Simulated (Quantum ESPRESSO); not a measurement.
# Energy-loss spectra of KF (Carobbiite) at finite momentum

What would EELS show for KF (Carobbiite) at finite q?

Method: DFT, PBE, plane waves with norm-conserving potentials (PseudoDojo), scalar-relativistic, Liouville-Lanczos linear response at finite momentum transfer, in Quantum ESPRESSO 7.5.

### 1. Set-up

It takes space group Fm-3m (No. 225, cubic). Conventional cell: a = 5.344 Å, b = 5.344 Å, c = 5.344 Å, α = 90.00°, β = 90.00°, γ = 90.00°. Nearest to K lie 6 F at 2.67 Å. Nearest to F lie 6 K at 2.67 Å. Farther neighbours and most contacts between anions are not listed.

### 2. Ground state

First the ground state: is it a metal or has it a gap?

This step: DFT, PBE, plane waves with norm-conserving potentials (PseudoDojo), scalar-relativistic, ground state (Quantum ESPRESSO 7.5).

Contents of scf.in:

```
&control
  calculation = 'scf'
  prefix = 'x'
  outdir = './tmp'
  pseudo_dir = './'
  verbosity = 'high'
/
&system
  ibrav = 0
  nat = 2
  ntyp = 2
  ecutwfc = 90
  occupations = 'smearing'
  smearing = 'fd'
  degauss = 0.003675
  nbnd = 12
/
&electrons
  conv_thr = 1e-09
  electron_maxstep = 100
/
ATOMIC_SPECIES
  K 1.0 K.upf
  F 1.0 F.upf
CELL_PARAMETERS angstrom
  0.000000000000 2.671850000000 2.671850000000
  2.671850000000 0.000000000000 2.671850000000
  2.671850000000 2.671850000000 0.000000000000
ATOMIC_POSITIONS crystal
  K 0.000000000000 0.000000000000 0.000000000000
  F 0.500000000000 0.500000000000 0.500000000000
K_POINTS automatic
  7 7 7 0 0 0
```

Started as:

```bash
mpirun -n 4 pw.x -nk 4 -in scf.in
```

Output:

```text
for quantum simulation of materials; please cite

     using ibrav=0 with symmetry is DISCOURAGED, use correct ibrav instead

     G-vector sticks info
     --------------------
     sticks:   dense  smooth     PW     G-vecs:    dense   smooth      PW
     Sum        1261    1261    367                29627    29627    4645

     Using Slab Decomposition

     bravais-lattice index     =            0
     lattice parameter (alat)  =       7.1405  a.u.
[...]
hartree contribution      =      28.32895912 Ry
     xc contribution           =     -24.01465797 Ry
     ewald contribution        =     -72.62121304 Ry

     convergence has been achieved in   9 iterations

     XML data file, charge density, pseudopotentials, collected wavefunctions

                                        0.00s GPU  (     213 calls)

=------------------------------------------------------------------------------=
   JOB DONE.
=------------------------------------------------------------------------------=
[key lines of the parts left out:]
!    total energy              =    -109.64902848 Ry
the Fermi energy is     5.6261 ev
```

Wall time 5.3 s (4 MPI ranks of Arm Neoverse V1, shared host); peak memory 0.07 GiB.

This step gave:

| Property | Result |
| --- | --- |
| total energy | -109.6 Ry |
| gap on the k-mesh | 6.198 eV |
| direct gap on the mesh | 6.198 eV |

There is a gap, 6.20 eV on this mesh (points off the mesh can give less).

### 3. Ground state with the final occupations

The ground state once more, with the occupations that the first run showed to fit.

Changes to scf.in since step 2:

```diff
@@ -12,6 +12,3 @@
   ecutwfc = 90
-  occupations = 'smearing'
-  smearing = 'fd'
-  degauss = 0.003675
-  nbnd = 12
+  occupations = 'fixed'
 /
```

Started as:

```bash
mpirun -n 4 pw.x -nk 4 -in scf.in
```

Output:

```text
[banner, memory and clock lines left out]

     using ibrav=0 with symmetry is DISCOURAGED, use correct ibrav instead

     G-vector sticks info

     bravais-lattice index     =            0
     lattice parameter (alat)  =       7.1405  a.u.
     unit-cell volume          =     257.4322 (a.u.)^3
     number of atoms/cell      =            2
     number of atomic types    =            2
     number of electrons       =        16.00
     number of Kohn-Sham states=            8
[...]
!    total energy              =    -109.64902848 Ry
     estimated scf accuracy    <          9.1E-10 Ry

     The total energy is the sum of the following terms:
     one-electron contribution =     -41.34196764 Ry
     hartree contribution      =      28.32876673 Ry
     xc contribution           =     -24.01461453 Ry
     ewald contribution        =     -72.62121304 Ry

     convergence has been achieved in  10 iterations

     XML data file, charge density, pseudopotentials, collected wavefunctions

                                        0.00s GPU  (     192 calls)
```

Wall time 4.3 s (4 MPI ranks); peak memory 0.07 GiB; 17 s of CPU time.

### 4. Loss function, TDDFT

At finite momentum transfer the loss function −Im 1/ε shows plasmons and single-particle transitions.

This step: DFT, PBE, plane waves with norm-conserving potentials (PseudoDojo), scalar-relativistic, Liouville-Lanczos linear response at finite momentum transfer (Quantum ESPRESSO 7.5).

Contents of eels.in:

```
&lr_input
  prefix = 'x'
  outdir = './tmp'
  restart = .false.
/
&lr_control
  calculator = 'lanczos'
  itermax = 300
  q1 = 0.18041
  q2 = 0.0
  q3 = 0.0
  approximation = 'TDDFT'
  pseudo_hermitian = .true.
/
```

Contents of spectrum.in:

```
&lr_input
  prefix = 'x'
  outdir = './tmp'
  eels = .true.
  itermax0 = 300
  itermax = 20000
  extrapolation = 'osc'
  epsil = 0.02205
  units = 1
  start = 0.0
  end = 40
  increment = 0.08
/
```

Started as:

```bash
mpirun -n 4 turbo_eels.x -nk 4 -in eels.in
turbo_spectrum.x -in spectrum.in
```

Output:

```text
[banner, memory and clock lines left out]

     IMPORTANT: XC functional enforced from input :
     Exchange-correlation= PBE
                           (   1   4   3   4   0   0   0)
     Any further DFT definition will be discarded

     G-vector sticks info

     I. Timrov, N. Vast, R. Gebauer, and S. Baroni,
     Electron energy loss and inelastic x-ray scattering cross sections
     from time-dependent density-functional perturbation theory
     Phys. Rev. B 88, 064301 (2013); ibid. 91, 139901 (2015).

     I. Timrov, N. Vast, R. Gebauer, and S. Baroni,
     to time-dependent density-functional perturbation theory
     Comp. Phys. Commun. 196, 460 (2015).

     O. Motornyi, N. Vast, I. Timrov, O. Baseggio, S. Baroni, and A. Dal Corso
     Electron energy loss spectroscopy of bulk gold with ultrasoft
     pseudopotentials and the Liouville-Lanczos method
     Phys. Rev. B  102, 035156 (2020).

     Using the TDDFT approximation

     Transferred momentum: q = (   0.18041   0.00000   0.00000  ) in units 2*pi/a

     G-vector sticks info

     bravais-lattice index     =            0
     lattice parameter (alat)  =       7.1405  a.u.
     unit-cell volume          =     257.4322 (a.u.)^3
     number of atoms/cell      =            2
     number of atomic types    =            2
     number of electrons       =        16.00
     number of Kohn-Sham states=            8
     kinetic-energy cutoff     =      90.0000  Ry
     charge density cutoff     =     360.0000  Ry
     Exchange-correlation= PBE
                           (   1   4   3   4   0   0   0)

     celldm(1)=   7.140456  celldm(2)=   0.000000  celldm(3)=   0.000000
     celldm(4)=   0.000000  celldm(5)=   0.000000  celldm(6)=   0.000000

     crystal axes: (cart. coord. in units of alat)
               a(1) = (   0.000000   0.707107   0.707107 )
               a(2) = (   0.707107   0.000000   0.707107 )
               a(3) = (   0.707107   0.707107   0.000000 )

     reciprocal axes: (cart. coord. in units 2 pi/alat)
               b(1) = ( -0.707107  0.707107  0.707107 )
               b(2) = (  0.707107 -0.707107  0.707107 )
               b(3) = (  0.707107  0.707107 -0.707107 )

     ./K.upf
     Pseudo is Norm-conserving + core correction, Zval =  9.0
     Generated using ONCVPSP code by D. R. Hamann
     Using radial grid of 2222 points,  6 beta functions with:
                l(1) =   0
                l(2) =   0
                l(3) =   1
                l(4) =   1
                l(5) =   2
                l(6) =   2

     ./F.upf
     Pseudo is Norm-conserving + core correction, Zval =  7.0
     Generated using ONCVPSP code by D. R. Hamann
     Using radial grid of  832 points,  5 beta functions with:
                l(1) =   0
                l(2) =   0
                l(3) =   1
                l(4) =   1
                l(5) =   2

     atomic species   valence    mass     pseudopotential
     K                 9.00     1.00000     K ( 1.00)
     F                 7.00     1.00000     F ( 1.00)

     48 Sym. Ops., with inversion, found

   Cartesian axes

     site n.     atom                  positions (alat units)
         1        K      tau(   1) = (   0.0000000   0.0000000   0.0000000  )
         2        F      tau(   2) = (   0.7071068   0.7071068   0.7071068  )

     number of k points=   140

     Number of k-points >= 100: set verbosity='high' to print them.

     Dense  grid:    29627 G-vectors     FFT dimensions: (  45,  45,  45)

     The potential is recalculated from file :

     Starting wfcs are    9 atomic wfcs

     Band Structure Calculation
     Davidson diagonalization with overlap

     ethr =  1.00E-11,  avg # of iterations = 14.9

     End of band structure calculation

     Number of k-points >= 100: set verbosity='high' to print the bands.

     highest occupied level (ev):     1.5376

     XML data file, pseudopotentials, collected wavefunctions

     bravais-lattice index     =            0
     lattice parameter (a_0)   =       7.1405  a.u.
     unit-cell volume          =     257.4322 (a.u.)^3
     number of atoms/cell      =            2
     number of atomic types    =            2
     kinetic-energy cut-off    =      90.0000  Ry
     charge density cut-off    =     360.0000  Ry
     Exchange-correlation= PBE
                           (   1   4   3   4   0   0   0)

     celldm(1)=    7.14046  celldm(2)=    0.00000  celldm(3)=    0.00000
     celldm(4)=    0.00000  celldm(5)=    0.00000  celldm(6)=    0.00000

     crystal axes: (cart. coord. in units of a_0)
               a(1) = (  0.0000  0.7071  0.7071 )
               a(2) = (  0.7071  0.0000  0.7071 )
               a(3) = (  0.7071  0.7071  0.0000 )

     reciprocal axes: (cart. coord. in units 2 pi/a_0)
               b(1) = ( -0.7071  0.7071  0.7071 )
               b(2) = (  0.7071 -0.7071  0.7071 )
               b(3) = (  0.7071  0.7071 -0.7071 )

     Atoms inside the unit cell:

   Cartesian axes

     site n.  atom      mass           positions (a_0 units)
        1     K       1.0000   tau( 1) = (    0.00000    0.00000    0.00000  )
        2     F       1.0000   tau( 2) = (    0.70711    0.70711    0.70711  )

      8 Sym.Ops. (no q -> -q+G )

                                    s                        frac. trans.

      isym =  1     identity

 cryst.   s( 1) = (     1          0          0      )
                  (     0          1          0      )
                  (     0          0          1      )

 cart.    s( 1) = (  1.0000000 -0.0000000  0.0000000 )
                  ( -0.0000000  1.0000000  0.0000000 )
                  ( -0.0000000  0.0000000  1.0000000 )

 cryst.   s( 2) = (    -1          0          0      )
                  (    -1          0          1      )
                  (    -1          1          0      )

 cart.    s( 2) = (  1.0000000  0.0000000 -0.0000000 )
                  ( -0.0000000 -1.0000000 -0.0000000 )
                  ( -0.0000000 -0.0000000 -1.0000000 )

 cryst.   s( 3) = (     0         -1          1      )
                  (     0          0          1      )
                  (    -1          0          1      )

 cart.    s( 3) = (  1.0000000 -0.0000000 -0.0000000 )
                  ( -0.0000000 -0.0000000  1.0000000 )
                  ( -0.0000000 -1.0000000  0.0000000 )

 cryst.   s( 4) = (     0          1         -1      )
                  (    -1          1          0      )
                  (     0          1          0      )

 cart.    s( 4) = (  1.0000000  0.0000000  0.0000000 )
                  ( -0.0000000  0.0000000 -1.0000000 )
                  ( -0.0000000  1.0000000 -0.0000000 )

 cryst.   s( 5) = (     0         -1          1      )
[...]
cart.    s( 5) = (  1.0000000 -0.0000000 -0.0000000 )
[...]
cryst.   s( 6) = (     0          1         -1      )
[...]
cart.    s( 6) = (  1.0000000  0.0000000  0.0000000 )
[...]
cryst.   s( 7) = (    -1          0          0      )
                  (    -1          1          0      )
                  (    -1          0          1      )

 cart.    s( 7) = (  1.0000000 -0.0000000  0.0000000 )
                  ( -0.0000000 -0.0000000 -1.0000000 )
                  ( -0.0000000 -1.0000000 -0.0000000 )

 cryst.   s( 8) = (     1          0          0      )
                  (     0          0          1      )
                  (     0          1          0      )

 cart.    s( 8) = (  1.0000000  0.0000000 -0.0000000 )
                  ( -0.0000000  0.0000000  1.0000000 )
                  ( -0.0000000  1.0000000  0.0000000 )

     G cutoff =  464.9376  (  29627 G-vectors)     FFT grid: ( 45, 45, 45)
     number of k points=   140
                       cart. coord. in units 2pi/a_0
        k(    1) = (   0.0000000   0.0000000   0.0000000), wk =   0.0058309
        k(    2) = (   0.1804100   0.0000000   0.0000000), wk =   0.0000000
        k(    3) = (   0.1010153   0.1010153  -0.1010153), wk =   0.0233236
        k(    4) = (   0.2814253   0.1010153  -0.1010153), wk =   0.0000000
        k(    5) = (   0.2020305   0.2020305  -0.2020305), wk =   0.0233236
        k(    6) = (   0.3824405   0.2020305  -0.2020305), wk =   0.0000000
        k(    7) = (   0.3030458   0.3030458  -0.3030458), wk =   0.0233236
        k(    8) = (   0.4834558   0.3030458  -0.3030458), wk =   0.0000000
        k(    9) = (   0.2020305  -0.0000000   0.0000000), wk =   0.0058309
        k(   10) = (   0.3824405  -0.0000000   0.0000000), wk =   0.0000000
        k(   11) = (   0.3030458   0.1010153  -0.1010153), wk =   0.0233236
        k(   12) = (   0.4834558   0.1010153  -0.1010153), wk =   0.0000000
        k(   13) = (   0.4040610   0.2020305  -0.2020305), wk =   0.0233236
        k(   14) = (   0.5844710   0.2020305  -0.2020305), wk =   0.0000000
        k(   15) = (  -0.2020305  -0.4040610   0.4040610), wk =   0.0233236
        k(   16) = (  -0.0216205  -0.4040610   0.4040610), wk =   0.0000000
[...]
k(  133) = (   0.6060915   0.4040610   0.0000000), wk =   0.0233236
        k(  134) = (   0.7865015   0.4040610   0.0000000), wk =   0.0000000
        k(  135) = (  -0.6060915   0.4040610  -0.0000000), wk =   0.0233236
        k(  136) = (  -0.4256815   0.4040610  -0.0000000), wk =   0.0000000
        k(  137) = (  -0.4040610   0.6060915   0.0000000), wk =   0.0233236
        k(  138) = (  -0.2236510   0.6060915   0.0000000), wk =   0.0000000
        k(  139) = (   0.4040610   0.6060915  -0.0000000), wk =   0.0233236
        k(  140) = (   0.5844710   0.6060915  -0.0000000), wk =   0.0000000

     ./K.upf
     Pseudo is Norm-conserving + core correction, Zval =  9.0
     Generated using ONCVPSP code by D. R. Hamann
     Using radial grid of 2222 points,  6 beta functions with:
                l(1) =   0
                l(2) =   0
                l(3) =   1
                l(4) =   1
                l(5) =   2
                l(6) =   2

     ./F.upf
     Pseudo is Norm-conserving + core correction, Zval =  7.0
     Generated using ONCVPSP code by D. R. Hamann
     Using radial grid of  832 points,  5 beta functions with:
                l(1) =   0
                l(2) =   0
                l(3) =   1
                l(4) =   1
                l(5) =   2

     LANCZOS LINEAR-RESPONSE SPECTRUM CALCULATION

     Using the pseudo-Hermitian Lanczos algorithm

     Number of Lanczos iterations =    300

     Lanczos iteration:      1
     alpha(00000001)=  0.000000
     beta (00000001)=  0.441261
     gamma(00000001)=  0.441261
     z1=       1  0.000000000000000E+00  0.000000000000000E+00

     Lanczos iteration:      2
     alpha(00000002)=  0.000000
     beta (00000002)=  8.029978
     gamma(00000002)=  8.029978
     z1=       1  0.549516510477905E-01 -0.105622895057280E-16

     Lanczos iteration:      3
     alpha(00000003)=  0.000000
     beta (00000003)= 24.761949
     gamma(00000003)= 24.761949
     z1=       1  0.000000000000000E+00  0.000000000000000E+00

     Lanczos iteration:      4
     alpha(00000004)=  0.000000
     beta (00000004)= 34.377064
     gamma(00000004)= 34.377064
     z1=       1 -0.395819142533109E-01 -0.638550705206848E-16

     Lanczos iteration:      5
     alpha(00000005)=  0.000000
     beta (00000005)= 47.005654
     gamma(00000005)= 47.005654
     z1=       1  0.000000000000000E+00  0.000000000000000E+00

     Lanczos iteration:      6
     alpha(00000006)=  0.000000
     beta (00000006)= 53.381033
     gamma(00000006)= 53.381033
     z1=       1  0.348545847966905E-01  0.818443337849167E-16

     Lanczos iteration:      7
     alpha(00000007)=  0.000000
     beta (00000007)= 45.138673
     gamma(00000007)= 45.138673
     z1=       1  0.000000000000000E+00  0.000000000000000E+00

     Lanczos iteration:      8
     alpha(00000008)=  0.000000
     beta (00000008)= 41.560445
     gamma(00000008)= 41.560445
     z1=       1 -0.378554587715135E-01 -0.100337187375895E-15

     Lanczos iteration:      9
     alpha(00000009)=  0.000000
     beta (00000009)= 43.362979
     gamma(00000009)= 43.362979
     z1=       1  0.000000000000000E+00  0.000000000000000E+00

     Lanczos iteration:     10
     alpha(00000010)=  0.000000
     beta (00000010)= 47.859430
     gamma(00000010)= 47.859430
     z1=       1  0.342988933999292E-01  0.541596928201818E-16

[... 280 further cycles ...]
     Lanczos iteration:    291
     alpha(00000291)=  0.000000
     beta (00000291)= 45.568891
     gamma(00000291)= 45.568891
     z1=       1  0.000000000000000E+00  0.000000000000000E+00

     Lanczos iteration:    292
     alpha(00000292)=  0.000000
     beta (00000292)= 46.171312
     gamma(00000292)= 46.171312
     z1=       1 -0.351482070000419E-02 -0.119016007847543E-13

     Lanczos iteration:    293
     alpha(00000293)=  0.000000
     beta (00000293)= 45.599551
     gamma(00000293)= 45.599551
     z1=       1  0.000000000000000E+00  0.000000000000000E+00

     Lanczos iteration:    294
     alpha(00000294)=  0.000000
     beta (00000294)= 45.982488
     gamma(00000294)= 45.982488
     z1=       1  0.348554970474900E-02  0.103820957704965E-13

     Lanczos iteration:    295
     alpha(00000295)=  0.000000
     beta (00000295)= 45.541062
     gamma(00000295)= 45.541062
     z1=       1  0.000000000000000E+00  0.000000000000000E+00

     Lanczos iteration:    296
     alpha(00000296)=  0.000000
     beta (00000296)= 46.152195
     gamma(00000296)= 46.152195
     z1=       1 -0.343939516740875E-02 -0.885307306040253E-14

     Lanczos iteration:    297
     alpha(00000297)=  0.000000
     beta (00000297)= 45.663624
     gamma(00000297)= 45.663624
     z1=       1  0.000000000000000E+00  0.000000000000000E+00

     Lanczos iteration:    298
     alpha(00000298)=  0.000000
     beta (00000298)= 46.114228
     gamma(00000298)= 46.114228
     z1=       1  0.340578723340699E-02  0.740243343976791E-14

     Lanczos iteration:    299
     alpha(00000299)=  0.000000
     beta (00000299)= 45.391282
     gamma(00000299)= 45.391282
     z1=       1  0.000000000000000E+00  0.000000000000000E+00

     Lanczos iteration:    300
     alpha(00000300)=  0.000000
     beta (00000300)= 46.014365
     gamma(00000300)= 46.014365
     z1=       1 -0.335966932904348E-02 -0.595691443760271E-14
     End of Lanczos iterations

     Finished linear response calculation...

                                        0.00s GPU  (     150 calls)
                                        0.00s GPU  (    2700 calls)

     US routines

     EELS routines
                                        0.00s GPU  (     150 calls)
```

Run time: 3.1 min. Hardware: 4 MPI ranks; peak memory 0.16 GiB; 12 min of CPU time.

Numbers from this step:

| Property | Result |
| --- | --- |
| f-sum rule violated by | 52.87 % |
| centre of weight of the strongest loss peak in the window | 31.02 eV |

(Continued in part 2 of 2.)

[Machine, clock, banner and «Message from routine» lines are left out of the logs.]

[Logs are printed without paths, hosts, clocks, repeated set-up lines and the standing remarks that a program may print on its own settings, such as how far it seeks lower states.]

[Hosts, paths, dates, database ids (printed as entryN), source tags and the programs' standing remarks are cut or masked in the printed files.]
